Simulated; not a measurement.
# YbBi2IO4: parallel and opposed starts

Does YbBi2IO4 prefer parallel or opposed moments?

Calculated with an electronic-structure code; PBEsol with U = 6 eV on Yb f; plane-wave spin-polarised DFT, collinear, default PAW files, self-consistent single point.

### Step 1. Starting point

Symmetry: P4/mmm, No. 123, tetragonal system. Conventional cell: a = 3.875 Å, b = 3.875 Å, c = 9.548 Å, α = 90.00°, β = 90.00°, γ = 90.00°. Yb has 8 O at 2.34 Å nearest. Bi has 4 O at 2.25 Å and 4 I at 3.59 Å nearest. Nearest to I lie 8 Bi at 3.59 Å. Nearest to O lie 2 Bi at 2.25 Å and 2 Yb at 2.34 Å. Farther neighbours and most contacts between anions are not listed.

### Step 2. Run 1 (ferro +)

The first start has every moment pointing the same way.

input.yaml

```yaml
crystal:
  lattice:
    - [3.875, 0.0, 0.0]
    - [0.0, 3.875, 0.0]
    - [0.0, 0.0, 9.548]
  atoms:
    - { symbol: Yb, position: [0.0, 0.0, 0.0], spin: 1.0 }
    - { symbol: Bi, position: [0.5, 0.5, 0.7429] }
    - { symbol: Bi, position: [0.5, 0.5, 0.2571] }
    - { symbol: I, position: [0.0, 0.0, 0.5] }
    - { symbol: O, position: [0.5, 0.0, 0.862] }
    - { symbol: O, position: [0.0, 0.5, 0.862] }
    - { symbol: O, position: [0.5, 0.0, 0.138] }
    - { symbol: O, position: [0.0, 0.5, 0.138] }
magnetization:
  spin_polarized: true
kpoints:
  mp_grid: { grid: [8, 8, 4] }
hamiltonian:
  xc: pbesol
  hubbard: { sites: [{ species: Yb, l: f, u_eff: 6.0 }] }
scf:
  occupations: { method: fermi_dirac, width: 0.1 }
checkpoint:
  write: ground.run
  compress: false
  write_wavefunctions: false
  write_every: 100000
```

Launch:

```sh
$ dft run input.yaml --threads 8 --pin off --max-ram 15360MiB --backend cpu --events-out ev --progress --plain --runs-dir out
```

Numbers of over 12 decimals in the logs are rounded to 6 here.

What it wrote:

```text
Yb: projections on atomic orbitals take those of the free atom [Kr 4d10] 4f14 5s2 5p6 5d0 6s2, of charge +0.00 (hamiltonian.pseudopotentials.projection_atoms); the dataset's partial waves leave at most 1.5e-4 of an orbital's norm unspanned inside its sphere
Bi: projections on atomic orbitals take those of the free atom [Xe 4f14] 5d10 6s2 6p3, of charge +0.00 (hamiltonian.pseudopotentials.projection_atoms); the dataset's partial waves leave at most 4.7e-5 of an orbital's norm unspanned inside its sphere
I: projections on atomic orbitals take those of the free atom [Kr] 4d10 5s2 5p5, of charge +0.00 (hamiltonian.pseudopotentials.projection_atoms); the dataset's partial waves leave at most 9.4e-6 of an orbital's norm unspanned inside its sphere
O: projections on atomic orbitals take those of the free atom [He] 2s2 2p4, of charge +0.00 (hamiltonian.pseudopotentials.projection_atoms); the dataset's partial waves leave at most 1.9e-8 of an orbital's norm unspanned inside its sphere
Engine: dft, aarch64-unknown-linux-gnu
Pseudopotentials: kind: paw
Pseudopotential: Yb, paw, valence charge 24, recommended cutoff 420 eV (normal), Yb.paw
Pseudopotential: Bi, paw, valence charge 15, recommended cutoff 420 eV (normal), Bi.paw
Pseudopotential: I, paw, valence charge 17, recommended cutoff 420 eV (normal), I.paw
Pseudopotential: O, paw, valence charge 6, recommended cutoff 420 eV (normal), O.paw
Functional definition: PBEsol
  exchange = pbesol_x
  correlation = pbesol_c
Crystal: 8 atoms, lattice volume = 143.369 Å³
Basis set: ecut = 420 eV, 2815 PW (Γ)
Bands: 60, of which v1, the nominal top of the filled ones, is band 48 counted from 1 (47 counted from 0)
Symmetry: 16 space group operations
Space group: P4/mmm (ITA 123), of the structure as read, at distance tolerance 5.2e-5 Å
Magnetic group: BNS 123.339 (UNI 999), of the structure as read, at distance tolerance 5.2e-5 Å
k-points: 45 of 256
Non-local potential: Yb, projectors of the file, l = 0: 3, l = 1: 2, l = 2: 2, l = 3: 3
Non-local potential: Bi, projectors of the file, l = 0: 2, l = 1: 2, l = 2: 2, l = 3: 2
Non-local potential: I, projectors of the file, l = 0: 2, l = 1: 2, l = 2: 2, l = 3: 2
Non-local potential: O, projectors of the file, l = 0: 2, l = 1: 2, l = 2: 1
PAW form: soft (Blöchl's): semilocal exchange-correlation on the pseudo side does not see the compensation charge
PAW frozen core: Yb, regenerated for the run's functional, and the local potential with it (the file was generated under x = pbe(κ = 0.804, μ = 0.219515), c = pbe(β = 0.066725))
PAW frozen core: Bi, regenerated for the run's functional, and the local potential with it (the file was generated under x = pbe(κ = 0.804, μ = 0.219515), c = pbe(β = 0.066725))
PAW frozen core: I, regenerated for the run's functional, and the local potential with it (the file was generated under x = pbe(κ = 0.804, μ = 0.219515), c = pbe(β = 0.066725))
PAW frozen core: O, regenerated for the run's functional, and the local potential with it (the file was generated under x = pbe(κ = 0.804, μ = 0.219515), c = pbe(β = 0.066725))
PAW one-centre angular grid: Yb, 590 points (default); XC on 64 Gauss nodes
PAW one-centre angular grid: Bi, 590 points (default); XC on 64 Gauss nodes
PAW one-centre angular grid: I, 590 points (default); XC on 64 Gauss nodes
PAW one-centre angular grid: O, 110 points (default); XC on 64 Gauss nodes
Initial density: superposition of atomic densities (chi_scale 0.1, normalization cell, long waves kept whole (reshape's long-wave potential 2.81 eV rms))
Initial wavefunctions: pseudopotential atomic-orbital guess
Functional: x = pbesol(κ = 0.804, μ = 0.123457), c = pbesol(β = 0.046)
SCF iter   1: F=—  HF=-47847.751906 eV  |F-HF|=—  |Δ(HF+E_count)|=         —  Δρ=5.23e-2 (↑5.11e-2 ↓5.23e-2)  dr2=4.45e1  dr2_m=9.58e-4  M=0.997 μB ∫|m|=1.008 μB  β_m=0.30  ethr=3.10e-3  ⟨swp⟩=12.2  Hψ=30409  notcnv=0
preconditioner: auto → Resta (q_TF=auto, 2.547 Å⁻¹)  ε∞=3.5  [insulator: Δε(μ)=0.335 eV  Ē_g=17.793 eV  σ=0.100 eV  W_gap=0.68  n_scr=38 (ndim 8)  ℏωp=28.3 eV  f_vac=0.001  D(μ)=0.05/eV (n_scr^D=0)  ε∞_Penn≈3.5]
spin=Collinear: Resta preconditioning applied to the charge; magnetization (m = ρ↑ − ρ↓) channel mixes plain (no charge-response kernel on spin).
SCF iter   2: F=—  HF=-47841.975683 eV  |F-HF|=—  |Δ(HF+E_count)|=    5.78e0  Δρ=2.61e-2 (↑2.52e-2 ↓2.61e-2)  dr2=9.28e0  dr2_m=1.12e-3  M=1.000 μB ∫|m|=1.003 μB  β_m=0.38  ethr=3.10e-3  ⟨swp⟩=3.2  Hψ=12644  notcnv=1
SCF iter   3: F=—  HF=-47840.030898 eV  |F-HF|=—  |Δ(HF+E_count)|=    1.94e0  Δρ=1.38e-2 (↑1.33e-2 ↓1.38e-2)  dr2=2.13e0  dr2_m=3.09e-4  M=1.000 μB ∫|m|=1.006 μB  β_m=0.43  ethr=3.10e-3  ⟨swp⟩=6.2  Hψ=12667  notcnv=0  defer=3
SCF iter   4: F=—  HF=-47839.581704 eV  |F-HF|=—  |Δ(HF+E_count)|=   4.49e-1  Δρ=6.12e-3 (↑6.11e-3 ↓6.12e-3)  dr2=1.32e-1  dr2_m=3.14e-5  M=1.000 μB ∫|m|=1.008 μB  β_m=0.71  ethr=2.24e-3  ⟨swp⟩=8.1  Hψ=16844  notcnv=0  defer=15
SCF iter   5: F=—  HF=-47839.583145 eV  |F-HF|=—  |Δ(HF+E_count)|=   1.44e-3  Δρ=2.01e-3 (↑1.84e-3 ↓2.01e-3)  dr2=1.76e-2  dr2_m=3.86e-5  M=1.000 μB ∫|m|=1.001 μB  β_m=0.78  ethr=1.39e-4  ⟨swp⟩=4.2  Hψ=13766  notcnv=0  defer=5
SCF iter   6: F=—  HF=-47839.584280 eV  |F-HF|=—  |Δ(HF+E_count)|=   1.14e-3  Δρ=8.91e-4 (↑8.91e-4 ↓7.94e-4)  dr2=7.07e-3  dr2_m=3.41e-5  M=1.000 μB ∫|m|=1.000 μB  β_m=0.71  ethr=1.85e-5  ⟨swp⟩=3.0  Hψ=10887  notcnv=0  defer=1
SCF iter   7: F=—  HF=-47839.584426 eV  |F-HF|=—  |Δ(HF+E_count)|=   1.45e-4  Δρ=9.17e-4 (↑6.45e-4 ↓9.17e-4)  dr2=3.41e-3  dr2_m=7.13e-5  M=0.999 μB ∫|m|=0.999 μB  β_m=0.67  ethr=7.44e-6  ⟨swp⟩=2.0  Hψ=8752  notcnv=0  defer=1
SCF iter   8: F=—  HF=-47839.583690 eV  |F-HF|=—  |Δ(HF+E_count)|=   7.36e-4  Δρ=1.29e-4 (↑1.29e-4 ↓1.27e-4)  dr2=8.84e-5  dr2_m=1.05e-5  M=1.000 μB ∫|m|=1.000 μB  β_m=0.84  ethr=3.59e-6  ⟨swp⟩=2.0  Hψ=9718  notcnv=0
SCF iter   9: F=—  HF=-47839.583764 eV  |F-HF|=—  |Δ(HF+E_count)|=   7.35e-5  Δρ=3.92e-5 (↑3.57e-5 ↓3.92e-5)  dr2=1.29e-5  dr2_m=1.61e-7  M=1.000 μB ∫|m|=1.000 μB  β_m=0.84  ethr=9.31e-8  ⟨swp⟩=2.1  Hψ=10480  notcnv=0
Initial density: handed on by an earlier stage of this run
SCF iter   1: F=—  HF=-47839.729707 eV  |F-HF|=—  |Δ(HF+E_count)|=         —  Δρ=9.51e-3 (↑4.75e-5 ↓9.51e-3)  dr2=3.03e-2  dr2_m=2.98e-2  M=0.999 μB ∫|m|=1.018 μB  ethr=1.05e-6  ⟨swp⟩=10.4  Hψ=36385  notcnv=0  defer=73
iteration 1: the SCF starts in the orbital order of the open f shells that the search before it chose, by its bands or by converging an SCF in each of two, with that order's moments; no other order was found more than 0.2 meV higher (one found slightly lower counts as degenerate)
preconditioner: auto → Resta (q_TF=auto, 2.547 Å⁻¹)  ε∞=3.8  [insulator: Δε(μ)=1.476 eV  Ē_g=17.029 eV  σ=0.100 eV  W_gap=1.00  n_scr=38 (ndim 8)  ℏωp=28.3 eV  f_vac=0.023  D(μ)=0.01/eV (n_scr^D=0)  ε∞_Penn≈3.8]
spin=Collinear: Resta preconditioning applied to the charge; magnetization (m = ρ↑ − ρ↓) channel mixes plain (no charge-response kernel on spin).
SCF iter   2: F=—  HF=-47839.763161 eV  |F-HF|=—  |Δ(HF+E_count)|=   3.35e-2  Δρ=3.88e-3 (↑2.60e-3 ↓3.88e-3)  dr2=7.06e-2  dr2_m=7.35e-4  M=1.000 μB ∫|m|=1.024 μB  β_m=0.30  ethr=1.05e-6  ⟨swp⟩=5.1  Hψ=18863  notcnv=0
SCF iter   3: F=—  HF=-47839.736774 eV  |F-HF|=—  |Δ(HF+E_count)|=   2.64e-2  Δρ=6.13e-4 (↑6.13e-4 ↓5.66e-4)  dr2=7.77e-3  dr2_m=1.16e-5  M=1.000 μB ∫|m|=1.022 μB  β_m=0.31  ethr=1.05e-6  ⟨swp⟩=3.8  Hψ=14609  notcnv=0  defer=52
SCF iter   4: F=—  HF=-47839.735128 eV  |F-HF|=—  |Δ(HF+E_count)|=   1.65e-3  Δρ=3.97e-4 (↑3.97e-4 ↓3.10e-4)  dr2=2.80e-3  dr2_m=7.84e-6  M=1.000 μB ∫|m|=1.022 μB  β_m=0.47  ethr=1.05e-6  ⟨swp⟩=2.0  Hψ=7630  notcnv=0  defer=57
SCF iter   5: F=—  HF=-47839.734246 eV  |F-HF|=—  |Δ(HF+E_count)|=   8.82e-4  Δρ=2.01e-4 (↑1.05e-4 ↓2.01e-4)  dr2=5.04e-5  dr2_m=1.40e-5  M=1.000 μB ∫|m|=1.023 μB  β_m=0.74  ethr=1.05e-6  ⟨swp⟩=2.0  Hψ=9365  notcnv=0  defer=57
SCF iter   6: F=—  HF=-47839.734317 eV  |F-HF|=—  |Δ(HF+E_count)|=   7.14e-5  Δρ=1.20e-4 (↑7.94e-5 ↓1.20e-4)  dr2=5.97e-5  dr2_m=1.36e-6  M=1.000 μB ∫|m|=1.023 μB  β_m=0.71  ethr=5.30e-8  ⟨swp⟩=2.1  Hψ=9432  notcnv=0  defer=60
SCF iter   7: F=—  HF=-47839.734309 eV  |F-HF|=—  |Δ(HF+E_count)|=   8.35e-6  Δρ=5.41e-5 (↑5.41e-5 ↓4.25e-5)  dr2=1.27e-5  dr2_m=1.01e-7  M=1.000 μB ∫|m|=1.023 μB  β_m=0.64  ethr=5.30e-8  ⟨swp⟩=2.0  Hψ=7664  notcnv=0  defer=65
SCF iter   8: F=—  HF=-47839.734306 eV  |F-HF|=—  |Δ(HF+E_count)|=   2.29e-6  Δρ=1.41e-5 (↑1.41e-5 ↓8.24e-6)  dr2=6.73e-7  dr2_m=3.07e-8  M=1.000 μB ∫|m|=1.023 μB  β_m=0.82  ethr=1.34e-8  ⟨swp⟩=2.0  Hψ=8620  notcnv=0  defer=65
iter 9 met the thresholds in force, and the SCF goes on: an eigenvalue changes by 0.64 meV, over its tolerance of 0.50 meV (output.eigenvalues, Limitations)
SCF iter   9: F=-47839.734306 eV  HF=-47839.734306 eV  |F-HF|=2.31e-8  |Δ(HF+E_count)|=   6.19e-8  Δρ=3.35e-6 (↑3.35e-6 ↓1.37e-6)  dr2=2.64e-8  dr2_m=2.08e-9  M=1.000 μB ∫|m|=1.023 μB  β_m=0.83  ethr=1.05e-10  ⟨swp⟩=10.1  Hψ=26591  notcnv=0
SCF iter  10: F=-47839.734306 eV  HF=-47839.734306 eV  |F-HF|=4.00e-10  |Δ(HF+E_count)|=   2.53e-9  Δρ=7.31e-7 (↑7.31e-7 ↓5.23e-7)  dr2=1.74e-9  dr2_m=2.13e-10  M=1.000 μB ∫|m|=1.023 μB  ethr=2.78e-11  ⟨swp⟩=2.0  Hψ=18085  notcnv=0
SCF 1 converged in 10 iterations: F = -47839.734306 eV  dr2 = 1.74e-9
  greatest PAW one-centre occupation: 0.999 electrons in one spin orbital (limit 2), on the I atom at site 3 (counted from 0), in its partial waves of l = 2
SCF converged after 19 iterations (9 of them in the search for the orbital order of the open f shells)
an eigenvalue changed by more than its tolerance at an iteration that met the thresholds in force, so the SCF went on 1 time: the last check found none over its tolerance
Magnetization: 0.9996 μB (47.9998 up, 47.0002 down)
Absolute magnetization: 1.0218 μB (∫|ρ↑−ρ↓|, with the PAW one-centre terms)
Spin contamination: 0.0005 ħ² per cell (⟨S²⟩ above its minimum at these occupations)
Per-site moments (μB) at R_I (Å): [(0.949744, 0.966522), (8.274853299405146e-5, 0.926708), (8.274853299403869e-5, 0.926708), (0.00165554, 1.480786), (0.011078, 0.926708), (0.011078, 0.926708), (0.011078, 0.926708), (0.011078, 0.926708)]
Free energy (F): -47839.734306 eV
Harris-Foulkes:  -47839.734306 eV  (|F-HF|=4.00e-10)
Internal energy: -47839.733500 eV  (E = F + TS)
E sigma→0 (E₀):  -47839.733903 eV
Entropy (-TS):   -0.000806 eV (-0.101 meV/atom)
Fermi energy:    10.804902 eV
--- Per-component energies (eV) ---
  E_band       = -492.666881
  E_kinetic    = 1864.555722
  E_local      = -13798.368881  (includes V_loc(G=0)·N_el)
  E_nonlocal   = 1740.881830
  E_hartree    = 5861.564172
  E_xc         = -892.124869
  E_vxc        = -1007.645138  (∫ρ·V_xc dr)
  E_hubbard    = 0.267228  (on-site DFT+U / exact-exchange correction)
  E_vhub       = -38.587361  (the Hubbard potential's part of the band-sum identity)
  E_paw        = -33574.254614  (= ΣΔE_a)
  E_vpaw       = -976.641423  (= ΣTr[D̂ρ^β])
  E_aug_tail   = 0.008879  (compensation charges beyond the density's cutoff)
  E_ewald      = -9044.124960
  E_core_change = 1.861992  (= ΣΔE_core)
  E_smearing   = -0.000806  (= −TS)
  E_closure    = 0.000000  (closes the sum)
  Σ components = -47839.734306   (vs F -47839.734306, Δ=0.00e0)
--- Band table (eV; the first three rows and the last of 90) ---
  k-point 0 ↑: bands = [... 44 lower, 9.2686, 9.6256, 9.6256, 9.8100, 11.6349, 13.7752, 14.9760, 14.9760, ... 8 higher]
  k-point 1 ↑: bands = [... 44 lower, 9.2663, 9.6307, 9.6307, 9.6968, 11.8419, 13.5138, 14.9809, 14.9809, ... 8 higher]
  k-point 2 ↑: bands = [... 44 lower, 9.2642, 9.5809, 9.6358, 9.6358, 12.1034, 13.2027, 14.9859, 14.9859, ... 8 higher]
  k-point 44 ↓: bands = [... 44 lower, 9.1257, 9.3030, 9.4664, 11.7744, 12.8418, 12.8418, 14.3630, 14.8741, ... 8 higher]
Occupation matrices written to <dir>
```

The job ended after 36 s (8 threads of Arm Neoverse V1, shared host; peak memory 1.1 GiB).

Reading the cycles: dr2 is the Hartree energy of the density residual (eV), the measure of convergence; HF is the Harris–Foulkes estimate of the energy, which meets the free energy F at convergence.

Site moment by atom:

```csv
atom,site moment (μB)
Yb1,0.950
Bi2,0.000
Bi3,0.000
I4,0.002
O5,0.011
O6,0.011
O7,0.011
O8,0.011
```

The run ends ferromagnetic, with moments up to 0.950 μB.

### Step 3. Run 2 (antiferro q=(0,1/2,0) +−)

Wavevectors q are in fractions of the reciprocal vectors of the first cell as typed.

Now an order with opposed moments, at the same cutoff and smearing.

To compare like with like, the orbital state of the lowest run so far is carried over.

The cell is doubled to 16 atoms to hold this order.

input.yaml

```yaml
crystal:
  lattice:
    - [3.875, 0.0, 0.0]
    - [0.0, 7.75, 0.0]
    - [0.0, 0.0, 9.548]
  atoms:
    - { symbol: Yb, position: [0.0, 0.0, 0.0], spin: 1.0 }
    - { symbol: Yb, position: [0.0, 0.5, 0.0], spin: -1.0 }
    - { symbol: Bi, position: [0.5, 0.25, 0.7429] }
    - { symbol: Bi, position: [0.5, 0.75, 0.7429] }
    - { symbol: Bi, position: [0.5, 0.25, 0.2571] }
    - { symbol: Bi, position: [0.5, 0.75, 0.2571] }
    - { symbol: I, position: [0.0, 0.0, 0.5] }
    - { symbol: I, position: [0.0, 0.5, 0.5] }
    - { symbol: O, position: [0.5, 0.0, 0.862] }
    - { symbol: O, position: [0.5, 0.5, 0.862] }
    - { symbol: O, position: [0.0, 0.25, 0.862] }
    - { symbol: O, position: [0.0, 0.75, 0.862] }
    - { symbol: O, position: [0.5, 0.0, 0.138] }
    - { symbol: O, position: [0.5, 0.5, 0.138] }
    - { symbol: O, position: [0.0, 0.25, 0.138] }
    - { symbol: O, position: [0.0, 0.75, 0.138] }
magnetization:
  spin_polarized: true
kpoints:
  mp_grid: { grid: [8, 4, 4] }
hamiltonian:
  xc: pbesol
  hubbard:
    occupation_matrices:
      a0_more:
        matrix:
          - [0.9979, 0.0, 0.0, 0.0, 0.0, 0.0, 0.0]
          - [0.0, 0.9978, 0.0, 0.0, 0.0, 0.0, 0.0]
          - [0.0, 0.0, 0.9978, 0.0, 0.0, 0.0, 0.0]
          - [0.0, 0.0, 0.0, 0.9968, 0.0, 0.0, 0.0]
          - [0.0, 0.0, 0.0, 0.0, 0.9979, 0.0, 0.0]
          - [0.0, 0.0, 0.0, 0.0, 0.0, 0.9979, 0.0]
          - [0.0, 0.0, 0.0, 0.0, 0.0, 0.0, 0.9979]
      a0_less:
        matrix:
          - [0.998, 0.0, 0.0, 0.0, 0.0, 0.0, 0.0]
          - [0.0, 0.998, 0.0, 0.0, 0.0, 0.0, 0.0]
          - [0.0, 0.0, 0.998, 0.0, 0.0, 0.0, 0.0]
          - [0.0, 0.0, 0.0, 0.0671, 0.0, 0.0, 0.0]
          - [0.0, 0.0, 0.0, 0.0, 0.998, 0.0, 0.0]
          - [0.0, 0.0, 0.0, 0.0, 0.0, 0.998, 0.0]
          - [0.0, 0.0, 0.0, 0.0, 0.0, 0.0, 0.998]
    sites:
      - { site: 0, l: f, u_eff: 6.0, starting_ns: [{ spin: up, occupation_matrix: a0_more }, { spin: down, occupation_matrix: a0_less }] }
      - { site: 1, l: f, u_eff: 6.0, starting_ns: [{ spin: up, occupation_matrix: a0_less }, { spin: down, occupation_matrix: a0_more }] }
scf:
  occupations: { method: fermi_dirac, width: 0.1 }
  lower_state_search: "off"
checkpoint:
  write: ground.run
  compress: false
  write_wavefunctions: false
  write_every: 100000
```

What it wrote:

```text
[...]
Crystal: 16 atoms, lattice volume = 286.738 Å³
Basis set: ecut = 420 eV, 5615 PW (Γ)
Bands: 116, of which v1, the nominal top of the filled ones, is band 95 counted from 1 (94 counted from 0)
Symmetry: 8 space group operations
[...]
k-points: 45 of 128
[...]
Starting moments: Σ|m| = 2 μB on 2 of 16 sites
Starting magnetic order: antiferromagnet; a translation exchanges its spin sublattices: spin-degenerate at every k-point
[...]
SCF iter   1: F=—  HF=-95708.190863 eV  |F-HF|=—  |Δ(HF+E_count)|=         —  Δρ=3.56e-1 (↑3.56e-1 ↓3.56e-1)  dr2=1.46e3  dr2_m=9.86e1  M=0.000 μB ∫|m|=11.063 μB  β_m=1.00  ethr=3.10e-3  ⟨swp⟩=9.8  Hψ=24846  notcnv=0  defer=40
[...]
spin=Collinear: Kerker preconditioning applied to the charge; magnetization (m = ρ↑ − ρ↓) channel mixes plain (no charge-response kernel on spin).
SCF iter   2: F=—  HF=-95819.170013 eV  |F-HF|=—  |Δ(HF+E_count)|=    1.11e2  Δρ=2.43e-1 (↑2.43e-1 ↓2.43e-1)  dr2=1.38e2  dr2_m=1.14e2  M=0.000 μB ∫|m|=1.098 μB  β_m=0.30  ethr=3.10e-3  ⟨swp⟩=8.5  Hψ=25831  notcnv=0  defer=102
[...]
SCF iter   9: F=—  HF=-95674.811998 eV  |F-HF|=—  |Δ(HF+E_count)|=    7.97e0  Δρ=9.77e-2 (↑9.77e-2 ↓9.77e-2)  dr2=5.74e0  dr2_m=2.38e1  M=0.000 μB ∫|m|=0.915 μB  β_m=0.30  ethr=3.10e-3  ⟨swp⟩=5.1  Hψ=14203  notcnv=0  defer=248
[...]
spin-set hold released at iteration 9 (site moments contracting): the magnetisation degrees of freedom join the quasi-Newton model from the next iteration; the mixer history was flushed
SCF iter  10: F=—  HF=-95677.805881 eV  |F-HF|=—  |Δ(HF+E_count)|=    2.99e0  Δρ=4.56e-2 (↑4.56e-2 ↓4.56e-2)  dr2=6.49e0  dr2_m=3.82e0  M=0.000 μB ∫|m|=2.141 μB  β_m=0.30  ethr=3.02e-3  ⟨swp⟩=4.9  Hψ=12786  notcnv=0  defer=599
[...]
SCF iter  24: F=-95679.470822 eV  HF=-95679.470822 eV  |F-HF|=4.12e-9  |Δ(HF+E_count)|=   3.07e-9  Δρ=7.76e-7 (↑7.76e-7 ↓7.76e-7)  dr2=1.11e-8  dr2_m=1.44e-10  M=0.000 μB ∫|m|=2.000 μB  ethr=5.26e-11  ⟨swp⟩=16.6  Hψ=28685  notcnv=0
SCF 1 converged in 24 iterations: F = -95679.470822 eV  dr2 = 1.11e-8
[...]
SCF converged after 24 iterations
Magnetization: 0.0000 μB (95.0000 up, 95.0000 down)
Absolute magnetization: 1.9975 μB (∫|ρ↑−ρ↓|, with the PAW one-centre terms)
[...]
Per-site moments (μB) at R_I (Å): [(0.947996, 0.966522), (-0.947996, 0.966522), (-5.158188284859211e-18, 0.926708), (-2.7495039778864005e-17, 0.926708), (1.1437757615606041e-17, 0.926708), (-7.036140151851106e-18, 0.926708), (0.000100181, 1.480786), (-0.000100181, 1.480786), (0.00773786, 0.926708), (-0.00773786, 0.926708), (1.1902544859689483e-16, 0.926708), (-1.4541474455896607e-16, 0.926708), (0.00773786, 0.926708), (-0.00773786, 0.926708), (2.405767378619734e-17, 0.926708), (-8.084559194141087e-17, 0.926708)]
Free energy (F): -95679.470822 eV
[...]
Internal energy: -95679.469277 eV  (E = F + TS)
E sigma→0 (E₀):  -95679.470049 eV
Entropy (-TS):   -0.001545 eV (-0.097 meV/atom)
Fermi energy:    10.809127 eV
[...]
--- Specified on-site occupations, and those of the state reported ---
  electrons in the specified blocks: 26.0782 specified, 26.0842 found
  site 0 (l=f) ↓: largest change of an orbital's occupation 0.0015; electrons 6.0551 specified, 6.0581 found; spectral distance 0.0016
  site 1 (l=f) ↑: largest change of an orbital's occupation 0.0015; electrons 6.0551 specified, 6.0581 found; spectral distance 0.0016
[...]
Occupation matrices written to <dir>
```

Run time: 46 s. Hardware: 8 threads; peak memory 3.3 GiB.

Site moment by atom:

```
atom  site moment (μB)
 Yb1             0.948
 Yb2            -0.948
 Bi3             0.000
 Bi4             0.000
 Bi5             0.000
 Bi6             0.000
  I7             0.000
  I8             0.000
  O9             0.008
 O10            -0.008
 O11             0.000
 O12             0.000
 O13             0.008
 O14            -0.008
 O15             0.000
 O16             0.000
```

The run ends antiferromagnetic, with moments up to 0.948 μB, 0.138 meV an atom below the first run in free energy.

[end of part 1 of 2]

[Logs and program files are shortened in this print: banners, set-up blocks, solver, clock and traceback lines can be left out without a mark of their own.]

[Logs are printed without paths, hosts, clocks, repeated set-up lines and the standing remarks that a program may print on its own settings, such as how far it seeks lower states.]

[Hosts, paths, dates, database ids (printed as entryN), source tags and the programs' standing remarks are cut or masked in the printed files.]

[Where a cell is said to come from a database of computed structures, the database is the Materials Project.]
